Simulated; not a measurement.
**The ZnS/CdS superlattice along [001]: levels across the interface**

How do the two sides of the ZnS/CdS superlattice along [001] line up? Spin–orbit coupling is left out of the bands unless a step names it.

Program: an electronic-structure code. Level of theory: DFT, LDA, plane-wave PAW, default files, scalar-relativistic. Results are calculated unless marked as measured.

### 1. The starting structure

The cell holds 16 atoms: 4 Zn, 8 S and 4 Cd. Cell: a = 3.897 Å, b = 3.897 Å, c = 22.946 Å, α = 90.0°, β = 90.0°, γ = 90.0°. It derives from ZnS and CdS. How the cell was made: superlattice; lower half ZnS; upper half CdS; 8 atomic planes a side; in-plane lattice 5.5113 Å as the cubic edge; in-plane lattice (Å): 5.5113. The structure's axis is c.

### 2. Relaxing the atoms

Atoms near a foreign or missing neighbour move off the ideal sites, so they are relaxed first.

The input, input.yaml:

```yaml
crystal:
  lattice:
    - [3.8970422478, 0.0, 0.0]
    - [0.0, 3.8970422478, 0.0]
    - [0.0, 0.0, 22.9459]
  atoms:
    - { symbol: Zn, position: [0.0, 0.0, 0.0] }
    - { symbol: S, position: [0.5, 0.0, 0.0575922605] }
    - { symbol: Zn, position: [0.5, 0.5, 0.115184521] }
    - { symbol: S, position: [0.0, 0.5, 0.1727767815] }
    - { symbol: Zn, position: [0.0, 0.0, 0.230369042] }
    - { symbol: S, position: [0.5, 0.0, 0.2879613025] }
    - { symbol: Zn, position: [0.5, 0.5, 0.3455535629] }
    - { symbol: S, position: [0.0, 0.5, 0.4031458234] }
    - { symbol: Cd, position: [0.0, 0.0, 0.4607380839] }
    - { symbol: S, position: [0.5, 0.0, 0.5281458234] }
    - { symbol: Cd, position: [0.5, 0.5, 0.5955535629] }
    - { symbol: S, position: [0.0, 0.5, 0.6629613025] }
    - { symbol: Cd, position: [0.0, 0.0, 0.730369042] }
    - { symbol: S, position: [0.5, 0.0, 0.7977767815] }
    - { symbol: Cd, position: [0.5, 0.5, 0.865184521] }
    - { symbol: S, position: [0.0, 0.5, 0.9325922605] }
kpoints:
  mp_grid: { grid: [6, 6, 1] }
scf:
  occupations: { method: fermi_dirac, width: 0.02 }
  n_extra_bands: 16
hamiltonian:
  xc: lda
  pseudopotentials: { kind: paw }
output:
  forces: true
relax:
  f_tol: 0.03
  max_steps: 40
  cell: { fix: [a, b, angles] }
```

Command:

```
dft run input.yaml --threads 3 --pin off --max-ram 8192MiB --backend cpu --events-out ev --progress --plain --runs-dir out
```

Numbers of over 12 decimals in the logs are rounded to 6 here.

The program printed:

```text
scf.n_extra_bands = 16 over 88 filled bands (N_el = 176.0): the run solves 104 bands
Engine: dft, x86_64-unknown-linux-gnu
Pseudopotentials: kind: paw
Pseudopotential: Zn, paw, valence charge 12, recommended cutoff 420 eV (normal), Zn.paw
Pseudopotential: S, paw, valence charge 6, recommended cutoff 420 eV (normal), S.paw
Pseudopotential: Cd, paw, valence charge 20, recommended cutoff 420 eV (normal), Cd.paw
Functional definition: SPW92
  exchange = slater_x
  correlation = pw_c
Crystal: 16 atoms, lattice volume = 348.478 Å³
Basis set: ecut = 420 eV, 6861 PW (Γ)
Bands: 104, of which v1, the nominal top of the filled ones, is band 88 counted from 1 (87 counted from 0)
Symmetry: 4 space group operations
Space group: Pmm2 (ITA 25), of the structure as read, at distance tolerance 7.0e-5 Å
k-points: 16 of 36
Non-local potential: Zn, projectors of the file, l = 0: 2, l = 1: 2, l = 2: 3, l = 3: 1
Non-local potential: S, projectors of the file, l = 0: 2, l = 1: 2, l = 2: 2
Non-local potential: Cd, projectors of the file, l = 0: 3, l = 1: 2, l = 2: 2, l = 3: 1
PAW form: soft (Blöchl's): semilocal exchange-correlation on the pseudo side does not see the compensation charge
PAW frozen core: Zn, regenerated for the run's functional, and the local potential with it (the file was generated under x = pbe(κ = 0.804, μ = 0.219515), c = pbe(β = 0.066725))
PAW frozen core: S, regenerated for the run's functional, and the local potential with it (the file was generated under x = pbe(κ = 0.804, μ = 0.219515), c = pbe(β = 0.066725))
PAW frozen core: Cd, regenerated for the run's functional, and the local potential with it (the file was generated under x = pbe(κ = 0.804, μ = 0.219515), c = pbe(β = 0.066725))
PAW one-centre angular grid: Zn, 590 points (default); XC on 64 Gauss nodes
PAW one-centre angular grid: S, 110 points (default); XC on 64 Gauss nodes
PAW one-centre angular grid: Cd, 590 points (default); XC on 64 Gauss nodes
Initial density: superposition of atomic densities (neutral atoms: chi_scale 0, normalization atom), corrected by the library's trained network
Initial wavefunctions: pseudopotential atomic-orbital guess
Functional: x = slater, c = lda
SCF iter   1: F=—  HF=-52423.662992 eV  |F-HF|=—  |Δ(HF+E_count)|=         —  Δρ=7.95e-3  dr2=2.20e-1  ethr=1.77e-3  ⟨swp⟩=6.6  Hψ=6127  notcnv=0  defer=17
preconditioner: auto → Resta (q_TF=auto, 2.435 Å⁻¹)  ε∞=6.0  [insulator: Δε(μ)=0.952 eV  Ē_g=10.651 eV  σ=0.020 eV  W_gap=1.00  n_scr=96 (ndim 8)  ℏωp=23.9 eV  f_vac=0.070  D(μ)=0.00/eV (n_scr^D=0)  ε∞_Penn≈6.0]
SCF iter   2: F=—  HF=-52423.609150 eV  |F-HF|=—  |Δ(HF+E_count)|=   5.38e-2  Δρ=3.41e-3  dr2=4.43e-2  ethr=1.25e-4  ⟨swp⟩=3.0  Hψ=3375  notcnv=0  defer=145
SCF iter   3: F=—  HF=-52423.597189 eV  |F-HF|=—  |Δ(HF+E_count)|=   1.20e-2  Δρ=1.40e-3  dr2=4.49e-3  ethr=2.52e-5  ⟨swp⟩=2.0  Hψ=2352  notcnv=0  defer=145
SCF iter   4: F=—  HF=-52423.595908 eV  |F-HF|=—  |Δ(HF+E_count)|=   1.28e-3  Δρ=5.70e-4  dr2=8.83e-4  ethr=2.55e-6  ⟨swp⟩=2.0  Hψ=2333  notcnv=0  defer=145
SCF iter   5: F=—  HF=-52423.595644 eV  |F-HF|=—  |Δ(HF+E_count)|=   2.63e-4  Δρ=1.76e-4  dr2=1.34e-4  ethr=5.02e-7  ⟨swp⟩=2.0  Hψ=2111  notcnv=0  defer=145
SCF iter   6: F=—  HF=-52423.595684 eV  |F-HF|=—  |Δ(HF+E_count)|=   3.94e-5  Δρ=6.20e-5  dr2=1.44e-5  ethr=7.63e-8  ⟨swp⟩=2.0  Hψ=2639  notcnv=0  defer=145
SCF iter   7: F=—  HF=-52423.595914 eV  |F-HF|=—  |Δ(HF+E_count)|=   2.30e-4  Δρ=2.47e-5  dr2=1.50e-6  ethr=8.19e-9  ⟨swp⟩=2.0  Hψ=2122  notcnv=0  defer=145
SCF iter   8: F=—  HF=-52423.595913 eV  |F-HF|=—  |Δ(HF+E_count)|=   4.53e-7  Δρ=1.07e-5  dr2=2.80e-7  ethr=8.52e-10  ⟨swp⟩=2.0  Hψ=2389  notcnv=0  defer=145
SCF iter   9: F=-52423.595913 eV  HF=-52423.595913 eV  |F-HF|=2.98e-9  |Δ(HF+E_count)|=   2.48e-8  Δρ=2.89e-6  dr2=2.51e-8  ethr=5.68e-11  ⟨swp⟩=4.1  Hψ=5166  notcnv=0
SCF 1 converged in 9 iterations: F = -52423.595913 eV  dr2 = 2.51e-8
  greatest PAW one-centre occupation: 1.000 electrons in one spin orbital (limit 2), on the Cd atom at site 8 (counted from 0), in its partial waves of l = 0
relax step   1: F+E_penalty+E_count = -52423.59591341 eV  Δ(F+E_penalty+E_count) = +0.000e0 eV  max|allowed force component| = 1.655e0 eV/Å  Δτ_max = 0.0000 Å  P = -1.896 GPa  Ω = 348.478 Å³  fix = [a, b, alpha, beta, gamma]  reactions: a -2.027, b -1.013 GPa  (9 SCF iters, dr2 threshold 1.00e-7 eV, accepted)
Crystal: 16 atoms, lattice volume = 340.861 Å³
Basis set: ecut = 420 eV, 6747 PW (Γ)
Initial density: handed on by an earlier stage of this run
Initial wavefunctions: those handed on with the density
iter 1 solved again at ethr=5.10e-5 eV; its pass at ethr=3.10e-3 eV (dr2=8.98e-2 eV) is discarded
SCF iter   1: F=—  HF=-52424.057195 eV  |F-HF|=—  |Δ(HF+E_count)|=         —  Δρ=7.95e-3  dr2=9.21e-2  ethr=5.10e-5  ⟨swp⟩=5.0  Hψ=8080  notcnv=0  defer=4
preconditioner: auto → Resta (q_TF=auto, 2.444 Å⁻¹)  ε∞=6.0  [insulator: Δε(μ)=1.250 eV  Ē_g=10.794 eV  σ=0.020 eV  W_gap=1.00  n_scr=96 (ndim 8)  ℏωp=24.1 eV  f_vac=0.051  D(μ)=0.00/eV (n_scr^D=0)  ε∞_Penn≈6.0]
SCF iter   2: F=—  HF=-52424.040440 eV  |F-HF|=—  |Δ(HF+E_count)|=   1.68e-2  Δρ=4.23e-3  dr2=2.80e-2  ethr=5.10e-5  ⟨swp⟩=2.8  Hψ=2001  notcnv=0  defer=10
SCF iter   3: F=—  HF=-52424.037139 eV  |F-HF|=—  |Δ(HF+E_count)|=   3.30e-3  Δρ=1.41e-3  dr2=4.57e-3  ethr=1.59e-5  ⟨swp⟩=2.5  Hψ=2817  notcnv=0  defer=27
SCF iter   4: F=—  HF=-52424.034731 eV  |F-HF|=—  |Δ(HF+E_count)|=   2.41e-3  Δρ=4.11e-4  dr2=8.83e-4  ethr=2.60e-6  ⟨swp⟩=2.3  Hψ=2807  notcnv=0  defer=49
SCF iter   5: F=—  HF=-52424.034789 eV  |F-HF|=—  |Δ(HF+E_count)|=   5.74e-5  Δρ=1.44e-4  dr2=9.87e-5  ethr=5.02e-7  ⟨swp⟩=2.1  Hψ=2528  notcnv=0  defer=50
SCF iter   6: F=—  HF=-52424.034778 eV  |F-HF|=—  |Δ(HF+E_count)|=   1.12e-5  Δρ=5.44e-5  dr2=1.05e-5  ethr=5.61e-8  ⟨swp⟩=2.0  Hψ=2873  notcnv=0  defer=50
SCF iter   7: F=—  HF=-52424.034778 eV  |F-HF|=—  |Δ(HF+E_count)|=   8.89e-7  Δρ=3.66e-5  dr2=3.22e-6  ethr=5.99e-9  ⟨swp⟩=2.0  Hψ=2873  notcnv=0  defer=50
SCF iter   8: F=-52424.034776 eV  HF=-52424.034777 eV  |F-HF|=1.04e-6  |Δ(HF+E_count)|=   9.43e-7  Δρ=1.84e-5  dr2=7.63e-7  ethr=9.09e-10  ⟨swp⟩=5.0  Hψ=6188  notcnv=0
SCF 2 converged in 8 iterations: F = -52424.034776 eV  dr2 = 7.63e-7
relax step   2: F+E_penalty+E_count = -52424.03477645 eV  Δ(F+E_penalty+E_count) = -4.389e-1 eV  max|allowed force component| = 4.832e-1 eV/Å  Δτ_max = 0.1634 Å  P = -0.732 GPa  Ω = 340.861 Å³  energy of the carried Pulay correction = +1.389e-3 eV  fix = [a, b, alpha, beta, gamma]  reactions: a -0.833, b -0.644 GPa  (8 SCF iters, dr2 threshold 1.60e-6 eV, accepted)
Crystal: 16 atoms, lattice volume = 338.308 Å³
Basis set: ecut = 420 eV, 6651 PW (Γ)
iter 1 solved again at ethr=3.53e-6 eV; its pass at ethr=3.10e-3 eV (dr2=6.22e-3 eV) is discarded
SCF iter   1: F=—  HF=-52424.069083 eV  |F-HF|=—  |Δ(HF+E_count)|=         —  Δρ=1.98e-3  dr2=6.39e-3  ethr=3.53e-6  ⟨swp⟩=3.8  Hψ=8815  notcnv=0  defer=2
preconditioner: auto → Resta (q_TF=auto, 2.447 Å⁻¹)  ε∞=6.0  [insulator: Δε(μ)=1.280 eV  Ē_g=10.816 eV  σ=0.020 eV  W_gap=1.00  n_scr=96 (ndim 8)  ℏωp=24.2 eV  f_vac=0.051  D(μ)=0.00/eV (n_scr^D=0)  ε∞_Penn≈6.0]
SCF iter   2: F=—  HF=-52424.068017 eV  |F-HF|=—  |Δ(HF+E_count)|=   1.07e-3  Δρ=1.05e-3  dr2=1.83e-3  ethr=3.53e-6  ⟨swp⟩=1.8  Hψ=1773  notcnv=0  defer=1
SCF iter   3: F=—  HF=-52424.067922 eV  |F-HF|=—  |Δ(HF+E_count)|=   9.46e-5  Δρ=4.45e-4  dr2=4.04e-4  ethr=1.04e-6  ⟨swp⟩=2.0  Hψ=2713  notcnv=0  defer=1
SCF iter   4: F=—  HF=-52424.067892 eV  |F-HF|=—  |Δ(HF+E_count)|=   3.03e-5  Δρ=1.06e-4  dr2=5.82e-5  ethr=2.29e-7  ⟨swp⟩=2.1  Hψ=2378  notcnv=0  defer=1
SCF iter   5: F=—  HF=-52424.067882 eV  |F-HF|=—  |Δ(HF+E_count)|=   9.79e-6  Δρ=2.95e-5  dr2=3.86e-6  ethr=3.31e-8  ⟨swp⟩=2.2  Hψ=2599  notcnv=0  defer=1
SCF iter   6: F=-52424.067881 eV  HF=-52424.067882 eV  |F-HF|=7.42e-8  |Δ(HF+E_count)|=   4.34e-7  Δρ=1.05e-5  dr2=4.70e-7  ethr=9.09e-10  ⟨swp⟩=4.2  Hψ=5955  notcnv=0
SCF 3 converged in 6 iterations: F = -52424.067881 eV  dr2 = 4.70e-7
relax step   3: F+E_penalty+E_count = -52424.06788150 eV  Δ(F+E_penalty+E_count) = -3.311e-2 eV  max|allowed force component| = 1.856e-2 eV/Å  Δτ_max = 0.0621 Å  P = -0.224 GPa  Ω = 338.308 Å³  energy of the carried Pulay correction = +1.862e-3 eV  fix = [a, b, alpha, beta, gamma]  reactions: a -0.318, b -0.300 GPa  (6 SCF iters, dr2 threshold 1.60e-6 eV, accepted)
[...]
relax step   4: F+E_penalty+E_count = -52424.06825190 eV  Δ(F+E_penalty+E_count) = -3.704e-4 eV  max|allowed force component| = 1.812e-3 eV/Å  Δτ_max = 0.0089 Å  P = -0.178 GPa  Ω = 338.081 Å³  energy of the carried Pulay correction = +1.904e-3 eV  fix = [a, b, alpha, beta, gamma]  reactions: a -0.270, b -0.266 GPa  (7 SCF iters, dr2 threshold 6.94e-9 eV, accepted)
Initial wavefunctions: pseudopotential atomic-orbital guess (no wavefunctions were taken with the density)
iter 1 solved again at ethr=1.18e-7 eV; its pass at ethr=3.10e-3 eV (dr2=2.08e-4 eV) is discarded
SCF iter   1: F=—  HF=-52424.066046 eV  |F-HF|=—  |Δ(HF+E_count)|=         —  Δρ=4.54e-5  dr2=1.16e-6  ethr=1.18e-7  ⟨swp⟩=5.8  Hψ=11043  notcnv=0  defer=1
SCF iter   2: F=—  HF=-52424.066260 eV  |F-HF|=—  |Δ(HF+E_count)|=   2.14e-4  Δρ=3.32e-5  dr2=1.38e-6  ethr=6.58e-10  ⟨swp⟩=2.0  Hψ=3145  notcnv=0
SCF iter   3: F=—  HF=-52424.066260 eV  |F-HF|=—  |Δ(HF+E_count)|=   3.00e-8  Δρ=9.44e-6  dr2=5.97e-8  ethr=6.58e-10  ⟨swp⟩=2.0  Hψ=2233  notcnv=0
SCF iter   4: F=—  HF=-52424.066260 eV  |F-HF|=—  |Δ(HF+E_count)|=   9.04e-8  Δρ=1.79e-6  dr2=7.04e-9  ethr=3.39e-11  ⟨swp⟩=2.0  Hψ=2689  notcnv=0
SCF iter   5: F=—  HF=-52424.066260 eV  |F-HF|=—  |Δ(HF+E_count)|=   1.02e-9  Δρ=6.67e-7  dr2=4.23e-10  ethr=4.00e-12  ⟨swp⟩=2.0  Hψ=2949  notcnv=0
SCF iter   6: F=-52424.066260 eV  HF=-52424.066260 eV  |F-HF|=7.28e-12  |Δ(HF+E_count)|=   1.80e-9  Δρ=1.85e-7  dr2=4.50e-11  ethr=1.00e-12  ⟨swp⟩=5.0  Hψ=5789  notcnv=0
SCF 5 converged in 6 iterations: F = -52424.066260 eV  dr2 = 4.50e-11
relax step   5: F+E_penalty+E_count = -52424.06626008 eV  Δ(F+E_penalty+E_count) = +1.992e-3 eV  max|allowed force component| = 1.651e-3 eV/Å  Δτ_max = 0.0000 Å  P = -0.176 GPa  Ω = 338.081 Å³  fix = [a, b, alpha, beta, gamma]  reactions: a -0.267, b -0.262 GPa  stress off target by 2.58e-4 GPa on what of the cell is left free  SCF on the basis re-selected at this cell (its energy is not comparable with the rows above)  (6 SCF iters)
basis re-selected at this cell: Δ(F+E_penalty+E_count) = +1.992e-3 eV, ΔP = +0.002 GPa vs the last step (what re-selecting the basis moved, of the pressure what is left beyond the Pulay correction that the steps carried, after the strain that the cell walked since its last selection, with what the two solves' SCF thresholds leave and, on support functions, any second-order correction that the steps lacked; it is no measure of the basis error at this ecutwfc). The dense FFT grid was sized anew with the basis: this SCF ran on 27×27×150 points, the steps before it on 27×27×160, so part of this shift can come from that change (see relax.cell in the input reference). [rest of the remark cut]
SCF converged after 6 iterations
Free energy (F): -52424.066260 eV
Harris-Foulkes:  -52424.066260 eV  (|F-HF|=7.28e-12)
Internal energy: -52424.066260 eV  (E = F + TS)
E sigma→0 (E₀):  -52424.066260 eV
Fermi energy:    7.567980 eV
--- Per-component energies (eV) ---
  E_band       = -1967.416305
  E_kinetic    = 3411.830208
  E_local      = -25117.778559  (includes V_loc(G=0)·N_el)
  E_nonlocal   = 2866.364109
  E_hartree    = 11239.325964
  E_xc         = -2017.487494
  E_vxc        = -1805.894291  (∫ρ·V_xc dr)
  E_paw        = -27364.947616  (= ΣΔE_a)
  E_vpaw       = -3800.588699  (= ΣTr[D̂ρ^β])
  E_aug_tail   = -0.001342  (compensation charges beyond the density's cutoff)
  E_ewald      = -15451.891951
  E_core_change = 10.520421  (= ΣΔE_core)
  E_smearing   = -0.000000  (= −TS)
  E_closure    = -0.000000  (closes the sum)
  Σ components = -52424.066260   (vs F -52424.066260, Δ=0.00e0)
--- Forces (eV/Å), atoms counted from 1 ---
  atom   1  Zn     0.00000000     0.00000000     0.00164833
  atom   2  S      0.00000000     0.00000000    -0.00023031
  atom   3  Zn     0.00000000     0.00000000     0.00093282
  atom   4  S      0.00000000     0.00000000    -0.00075906
  atom   5  Zn     0.00000000     0.00000000    -0.00004878
  atom   6  S      0.00000000     0.00000000    -0.00100511
  atom   7  Zn     0.00000000     0.00000000    -0.00031399
  atom   8  S      0.00000000     0.00000000    -0.00055122
  atom   9  Cd     0.00000000     0.00000000     0.00008793
  atom  10  S      0.00000000     0.00000000    -0.00097506
  atom  11  Cd     0.00000000     0.00000000     0.00036300
  atom  12  S      0.00000000     0.00000000    -0.00045621
  atom  13  Cd     0.00000000     0.00000000     0.00120519
  atom  14  S      0.00000000     0.00000000    -0.00015608
  atom  15  Cd     0.00000000     0.00000000     0.00056419
  atom  16  S      0.00000000     0.00000000    -0.00034094
  max |Σ_I F_I| component: 3.53e-5 eV/Å
--- Stress (GPa, compression-positive) ---
       -0.266970       0.000000       0.000000
        0.000000      -0.262299       0.000000
        0.000000       0.000000       0.000258
  P = ⅓ Tr σ = -0.1763 GPa (-1.763 kbar)
--- Relaxed structure (4 steps of the walk, 4 accepted, 1 SCFs on fresh bases) ---
  F+E_penalty+E_count = -52424.06626008 eV   max|allowed force component| = 1.651e-3 eV/Å   (the final SCF, on the basis selected at the relaxed cell)
  cell:  # Å, volume = 338.0808 Å³
    - [3.8970422478, 0.0, 0.0]
    - [0.0, 3.8970422478, 0.0]
    - [0.0, 0.0, 22.261290]
  atoms:
    - { symbol: Zn, position: [0.0, 0.0, -0.00146832] }
    - { symbol: S, position: [0.500000, 0.0, 0.055006] }
    - { symbol: Zn, position: [0.500000, 0.500000, 0.111430] }
    - { symbol: S, position: [0.0, 0.500000, 0.167876] }
    - { symbol: Zn, position: [0.0, 0.0, 0.224312] }
    - { symbol: S, position: [0.500000, 0.0, 0.280741] }
    - { symbol: Zn, position: [0.500000, 0.500000, 0.337203] }
    - { symbol: S, position: [0.0, 0.500000, 0.393232] }
    - { symbol: Cd, position: [0.0, 0.0, 0.462114] }
    - { symbol: S, position: [0.500000, 0.0, 0.530694] }
    - { symbol: Cd, position: [0.500000, 0.500000, 0.599276] }
    - { symbol: S, position: [0.0, 0.500000, 0.667867] }
    - { symbol: Cd, position: [0.0, 0.0, 0.736450] }
    - { symbol: S, position: [0.500000, 0.0, 0.805044] }
    - { symbol: Cd, position: [0.500000, 0.500000, 0.873620] }
    - { symbol: S, position: [0.0, 0.500000, 0.942510] }
```

Wall time 69 s (3 threads of Intel Xeon at 2.80GHz (Skylake/Cascade Lake), shared host); peak memory 1.1 GiB; 3 min of CPU time.

Step by step:

```csv
step,energy less that of the first step (eV),largest force component (eV/Å),pressure (GPa),volume (Å³)
1,0.0000,1.6548,-1.90,348.48
2,-0.4389,0.4832,-0.73,340.86
3,-0.4720,0.0186,-0.22,338.31
4,-0.4723,0.0018,-0.18,338.08
5*,-0.4703,0.0017,-0.18,338.08
```

Relaxation steps marked * repeat the geometry before them on a plane-wave basis chosen anew for their cell, so energy and pressure can jump there.

The run keeps the 4 symmetry operations that it works with, so distortions that break them were not tested.

```csv
cell as run,before,after,change
a (Å),3.897,3.897,+0.0 %
b (Å),3.897,3.897,+0.0 %
c (Å),22.946,22.261,-3.0 %
volume (Å³/atom),21.78,21.13,-3.0 %
```

The atoms that moved most (Å, as changes of fractional coordinates times the final cell):

```csv
atom,dx,dy,dz,length
S16,0.000,0.000,0.221,0.221
S8,0.000,0.000,-0.221,0.221
Cd15,0.000,0.000,0.188,0.188
Zn7,0.000,0.000,-0.186,0.186
S14,0.000,0.000,0.162,0.162
S6,0.000,0.000,-0.161,0.161
Cd13,0.000,0.000,0.135,0.135
Zn5,0.000,0.000,-0.135,0.135
```

Numbers from this step:

```
free energy         : -52424.0663 eV
Fermi energy        : 7.568 eV
gap by band count   : 1.281 eV
symmetry operations : 4
pressure            : -0.1763 GPa
```

The relaxation ends with a largest force component of 0.0017 eV/Å.

(Part 1 of 3 ends here.)

[Logs are printed without paths, hosts, clocks, repeated set-up lines and the standing remarks that a program may print on its own settings, such as how far it seeks lower states.]

[Hosts, paths, dates, database ids (printed as entryN), source tags and the programs' standing remarks are cut or masked in the printed files.]

[Maps of the electrostatic potential energy from the program leave out the sawtooth potential of an applied field or a dipole correction, so their vacuum need not be flat; work functions include it.]
